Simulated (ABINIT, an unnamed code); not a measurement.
## Cl (Cmce): G0W0 on several meshes in ABINIT

How does the mesh move the gap of Cl (Cmce)?

Calculated with ABINIT 10.8.3; PBE and many-body steps on it, plane waves.

Report form: the programs' logs are mostly left out.

## 1. The structure

Symmetry: Cmce, No. 64, orthorhombic system. The conventional cell has a = 6.290 Å, b = 4.500 Å, c = 8.210 Å, α = 90.00°, β = 90.00°, γ = 90.00°. Nearest to Cl lie 1 Cl at 2.02 Å.

The cell and positions come from the Crystallography Open Database and are kept as given unless a step says otherwise.

## 2. Empty states on the mesh, 4×4×1 mesh, 222 bands

This step: ABINIT 10.8.3; DFT, PBE, plane waves, norm-conserving pseudopotentials.

The sums over transitions need many empty states on a uniform mesh; this step solves for them.

run.abi reads:

```
acell 3*1.0 Angstrom
rprim 
  3.145000000000 -2.250000000000 0.000000000000
  3.145000000000 2.250000000000 0.000000000000
  0.000000000000 0.000000000000 8.210000000000
ntypat 1
znucl 17
natom 4
typat 1 1 1 1
xred 
  0.870000000000 0.130000000000 0.100000000000
  0.630000000000 0.370000000000 0.600000000000
  0.130000000000 0.870000000000 0.900000000000
  0.370000000000 0.630000000000 0.400000000000
pp_dirpath "pseudos"
pseudos "Cl.upf"
ecut 25
ngkpt 4 4 1
nshiftk 1
shiftk 0 0 0
kptopt 1
chksymbreak 0
iscf -2
irdden 1
istwfk *1
nband 222
nbdbuf 20
tolwfr 1e-09
nstep 60
prtvol 0
indata_prefix "in"
outdata_prefix "out"
tmpdata_prefix "tmp"
```

The run is started by

```bash
$ OMP_NUM_THREADS=1 mpirun -n 4 abinit run.abi > log
```

Run time: 83 s. Hardware: 4 MPI ranks of Intel Xeon Platinum 8488C (Sapphire Rapids), shared host; peak memory 0.46 GiB; 5.5 min of CPU time.

This step gave:

| Property | Result |
| --- | --- |
| gap | 2.469 eV |
| k of the valence top | 0.5, 0.5, 0 |
| k of the conduction bottom | 0, 0, 0 |
| least direct gap | 2.525 eV |
| k points computed | 7 |
| lowest point of the top converged band, above the valence top | 75.1355 eV |

On this mesh the gap is 2.469 eV.

The density comes from a self-consistent run that is not shown.

## 3. Screening, 4×4×1 mesh, 91 bands, screening to 114.3 eV

The RPA dielectric matrix is built and inverted for each q.

This step: RPA screening on PBE, plane waves, norm-conserving pseudopotentials.

Changes to run.abi since step 2:

```diff
@@ -22,10 +22,11 @@
 chksymbreak 0
-iscf -2
-irdden 1
 istwfk *1
-nband 222
-nbdbuf 20
-tolwfr 1e-09
-nstep 60
-prtvol 0
+occopt 1
+irdwfk 1
+optdriver 3
+nband 91
+ecuteps 4.2
+inclvkb 2
+awtr 1
+symchi 1
 indata_prefix "in"
```

It took 21 s on 4 MPI ranks; peak memory 0.85 GiB; 84 s of CPU time.

This step gave:

```
ε∞ with local fields, on this mesh, along the program's q direction : 2.677
the same without local fields                                       : 3.307
plasma frequency                                                    : 18.23 eV
plane waves in the screening matrix                                 : 329
```

Local fields lower ε∞ by 19 %. On a Γ-centred mesh this coarse the value itself is usually too large, while a short band sum pulls it down.

## 4. 4×4×1

The self-energy is evaluated for the states that the input lists, and the levels follow from it, in one-shot runs by the linearised quasiparticle equation.

This step: G0W0 on PBE, plane waves, norm-conserving pseudopotentials.

Changes to run.abi since step 3:

```diff
@@ -25,8 +25,17 @@
 irdwfk 1
-optdriver 3
+optdriver 4
 nband 91
+gwcalctyp 0
+ecutsigx 25
+symsigma 1
+nkptgw 2
+kptgw 
+  0.5000000000 0.5000000000 0.0000000000
+  0.0000000000 0.0000000000 0.0000000000
+bdgw 
+  13 16
+  13 16
 ecuteps 4.2
-inclvkb 2
-awtr 1
-symchi 1
+irdscr 1
+ppmodel 1
 indata_prefix "in"
```

It took 7.8 s on 4 MPI ranks; peak memory 0.84 GiB; 30 s of CPU time.

This step gave:

* G0W0 gap on the points computed: 5.705 eV
* starting gap on the mesh: 2.469 eV
* k of the valence top: 0.5, 0.5, 0
* k of the conduction bottom: 0, 0, 0
* Z at the valence top: 0.795
* Z at the conduction bottom: 0.798
* least direct G0W0 gap on the computed points: 5.745 eV

The gap on the mesh goes from 2.47 eV to 5.71 eV, a correction of +3.24 eV.

## 5. Empty states on the mesh, 2×2×1 mesh, 99 bands

This step: DFT, PBE, plane waves, norm-conserving pseudopotentials.

Changes to run.abi since step 4:

```diff
@@ -17,3 +17,3 @@
 ecut 25
-ngkpt 4 4 1
+ngkpt 2 2 1
 nshiftk 1
@@ -22,20 +22,10 @@
 chksymbreak 0
+iscf -2
+irdden 1
 istwfk *1
-occopt 1
-irdwfk 1
-optdriver 4
-nband 91
-gwcalctyp 0
-ecutsigx 25
-symsigma 1
-nkptgw 2
-kptgw 
-  0.5000000000 0.5000000000 0.0000000000
-  0.0000000000 0.0000000000 0.0000000000
-bdgw 
-  13 16
-  13 16
-ecuteps 4.2
-irdscr 1
-ppmodel 1
+nband 99
+nbdbuf 8
+tolwfr 1e-09
+nstep 60
+prtvol 0
 indata_prefix "in"
```

Elapsed: 14 s, on 4 MPI ranks; peak memory 0.32 GiB.

This step gave:

- gap: 2.469 eV
- k of the valence top: 0.5, 0.5, 0
- k of the conduction bottom: 0, 0, 0
- least direct gap: 2.525 eV
- k points computed: 3
- lowest point of the top converged band, above the valence top: 39.76 eV

On this mesh the gap is 2.469 eV.

## 6. Screening, 2×2×1 mesh, 91 bands, screening to 114.3 eV

This step: RPA screening on PBE, plane waves, norm-conserving pseudopotentials.

Changes to run.abi since step 5:

```diff
@@ -22,10 +22,11 @@
 chksymbreak 0
-iscf -2
-irdden 1
 istwfk *1
-nband 99
-nbdbuf 8
-tolwfr 1e-09
-nstep 60
-prtvol 0
+occopt 1
+irdwfk 1
+optdriver 3
+nband 91
+ecuteps 4.2
+inclvkb 2
+awtr 1
+symchi 1
 indata_prefix "in"
```

Wall time 5.8 s (4 MPI ranks); peak memory 0.5 GiB; 23 s of CPU time.

Numbers from this step:

* ε∞ with local fields, on this mesh, along the program's q direction: 2.583
* the same without local fields: 3.208
* plasma frequency: 18.23 eV
* plane waves in the screening matrix: 329

## 7. 2×2×1

This step: G0W0 on PBE, plane waves, norm-conserving pseudopotentials.

Changes to run.abi since step 6:

```diff
@@ -25,8 +25,17 @@
 irdwfk 1
-optdriver 3
+optdriver 4
 nband 91
+gwcalctyp 0
+ecutsigx 25
+symsigma 1
+nkptgw 2
+kptgw 
+  0.5000000000 0.5000000000 0.0000000000
+  0.0000000000 0.0000000000 0.0000000000
+bdgw 
+  13 16
+  13 16
 ecuteps 4.2
-inclvkb 2
-awtr 1
-symchi 1
+irdscr 1
+ppmodel 1
 indata_prefix "in"
```

Wall time 4.2 s (4 MPI ranks); peak memory 0.55 GiB.

Numbers from this step:

| Quantity | Value |
| --- | --- |
| G0W0 gap on the points computed | 5.726 eV |
| starting gap on the mesh | 2.469 eV |
| k of the valence top | 0.5, 0.5, 0 |
| k of the conduction bottom | 0, 0, 0 |
| Z at the valence top | 0.795 |
| Z at the conduction bottom | 0.797 |
| least direct G0W0 gap on the computed points | 5.793 eV |

Against G0W0 in ABINIT (4×4×1 mesh, 91 bands, screening to 114.3 eV, Godby-Needs plasmon pole), the gap moves by +0.021 eV.

## 8. Empty states on the mesh, 4×4×2 mesh, 99 bands

This step: DFT, PBE, plane waves, norm-conserving pseudopotentials.

Changes to run.abi since step 7:

```diff
@@ -17,3 +17,3 @@
 ecut 25
-ngkpt 2 2 1
+ngkpt 4 4 2
 nshiftk 1
@@ -22,20 +22,10 @@
 chksymbreak 0
+iscf -2
+irdden 1
 istwfk *1
-occopt 1
-irdwfk 1
-optdriver 4
-nband 91
-gwcalctyp 0
-ecutsigx 25
-symsigma 1
-nkptgw 2
-kptgw 
-  0.5000000000 0.5000000000 0.0000000000
-  0.0000000000 0.0000000000 0.0000000000
-bdgw 
-  13 16
-  13 16
-ecuteps 4.2
-irdscr 1
-ppmodel 1
+nband 99
+nbdbuf 8
+tolwfr 1e-09
+nstep 60
+prtvol 0
 indata_prefix "in"
```

Wall time 46 s (4 MPI ranks); peak memory 0.41 GiB.

Numbers from this step:

| Quantity | Value |
| --- | --- |
| gap | 2.469 eV |
| k of the valence top | 0.5, 0.5, 0 |
| k of the conduction bottom | 0, 0, 0 |
| least direct gap | 2.525 eV |
| k points computed | 14 |
| lowest point of the top converged band, above the valence top | 39.76 eV |

On this mesh the gap is 2.469 eV.

## 9. Screening, 4×4×2 mesh, 91 bands, screening to 114.3 eV

This step: RPA screening on PBE, plane waves, norm-conserving pseudopotentials.

Changes to run.abi since step 8:

```diff
@@ -22,10 +22,11 @@
 chksymbreak 0
-iscf -2
-irdden 1
 istwfk *1
-nband 99
-nbdbuf 8
-tolwfr 1e-09
-nstep 60
-prtvol 0
+occopt 1
+irdwfk 1
+optdriver 3
+nband 91
+ecuteps 4.2
+inclvkb 2
+awtr 1
+symchi 1
 indata_prefix "in"
```

Wall time 69 s (4 MPI ranks); peak memory 1.3 GiB; 4.6 min of CPU time.

This step gave:

* ε∞ with local fields, on this mesh, along the program's q direction: 2.812
* the same without local fields: 3.458
* plasma frequency: 18.23 eV
* plane waves in the screening matrix: 329

## 10. 4×4×2

This step: G0W0 on PBE, plane waves, norm-conserving pseudopotentials.

Changes to run.abi since step 9:

```diff
@@ -25,8 +25,17 @@
 irdwfk 1
-optdriver 3
+optdriver 4
 nband 91
+gwcalctyp 0
+ecutsigx 25
+symsigma 1
+nkptgw 2
+kptgw 
+  0.5000000000 0.5000000000 0.0000000000
+  0.0000000000 0.0000000000 0.0000000000
+bdgw 
+  13 16
+  13 16
 ecuteps 4.2
-inclvkb 2
-awtr 1
-symchi 1
+irdscr 1
+ppmodel 1
 indata_prefix "in"
```

It took 14 s on 4 MPI ranks; peak memory 1.4 GiB; 54 s of CPU time.

This step gave:

- G0W0 gap on the points computed: 5.646 eV
- starting gap on the mesh: 2.469 eV
- k of the valence top: 0.5, 0.5, 0
- k of the conduction bottom: 0, 0, 0
- least direct G0W0 gap on the computed points: 5.697 eV

Against G0W0 in ABINIT (4×4×1 mesh, 91 bands, screening to 114.3 eV, Godby-Needs plasmon pole), the gap moves by −0.059 eV.

## 11. Side by side

Times are wall times on 4 MPI ranks of Intel Xeon Platinum 8488C (Sapphire Rapids), shared host, good to a factor of about two. A run's time includes the screening step that it read.

```csv
run,mesh,bands,screening cutoff (eV),DFT gap (eV),gap on the mesh (eV),direct (eV),ε∞ used,time
4×4×1,4×4×1,91,114.3,2.469,5.705,5.745,2.68,29 s
2×2×1,2×2×1,91,114.3,2.469,5.726,5.793,2.58,10 s
4×4×2,4×4×2,91,114.3,2.469,5.646,5.697,2.81,82 s
```

## 12. What came out

```json
{
 "4×4×1": "5.705 eV",
 "2×2×1": "5.726 eV",
 "4×4×2": "5.646 eV",
 "known limits": "not at the basis limit; coarse k mesh"
}
```

In words: 2×2×1: +0.021 eV against 4×4×1. 4×4×2: −0.059 eV against 4×4×1. Bands and cutoff are finite, so the gap is not at the basis limit. The miss can reach some tenths of an eV and take either sign; the mesh is an error of its own. In the G0W0 runs levels were corrected at 2 k points alone, so a gap called «on the mesh» is the least over those, and an edge elsewhere would be missed. The 4×4×1 mesh is coarse for this cell, which bears on the long-range parts of exchange and screening.

[Paths, hosts, dates, memory and timing lines, banners, echoed tables and standing remarks are left out of the program output.]

[Logs are printed without paths, hosts, clocks, repeated set-up lines and the standing remarks that a program may print on its own settings, such as how far it seeks lower states.]

[Runs of the session that timed out or met a known fault of the program may be left out.]

[Hosts, paths, dates, database ids (printed as entryN), source tags and the programs' standing remarks are cut or masked in the printed files.]

[G0W0 gaps are taken among the corrected bands and points alone; a level outside them can change the order at an edge.]

[Where the unnamed code stands beside ABINIT at settings called matched, ABINIT's density can come from a denser mesh and the files from another edition; pairs whose starting gaps differed by over 0.03 eV were left out, so agreement reads better than it is.]
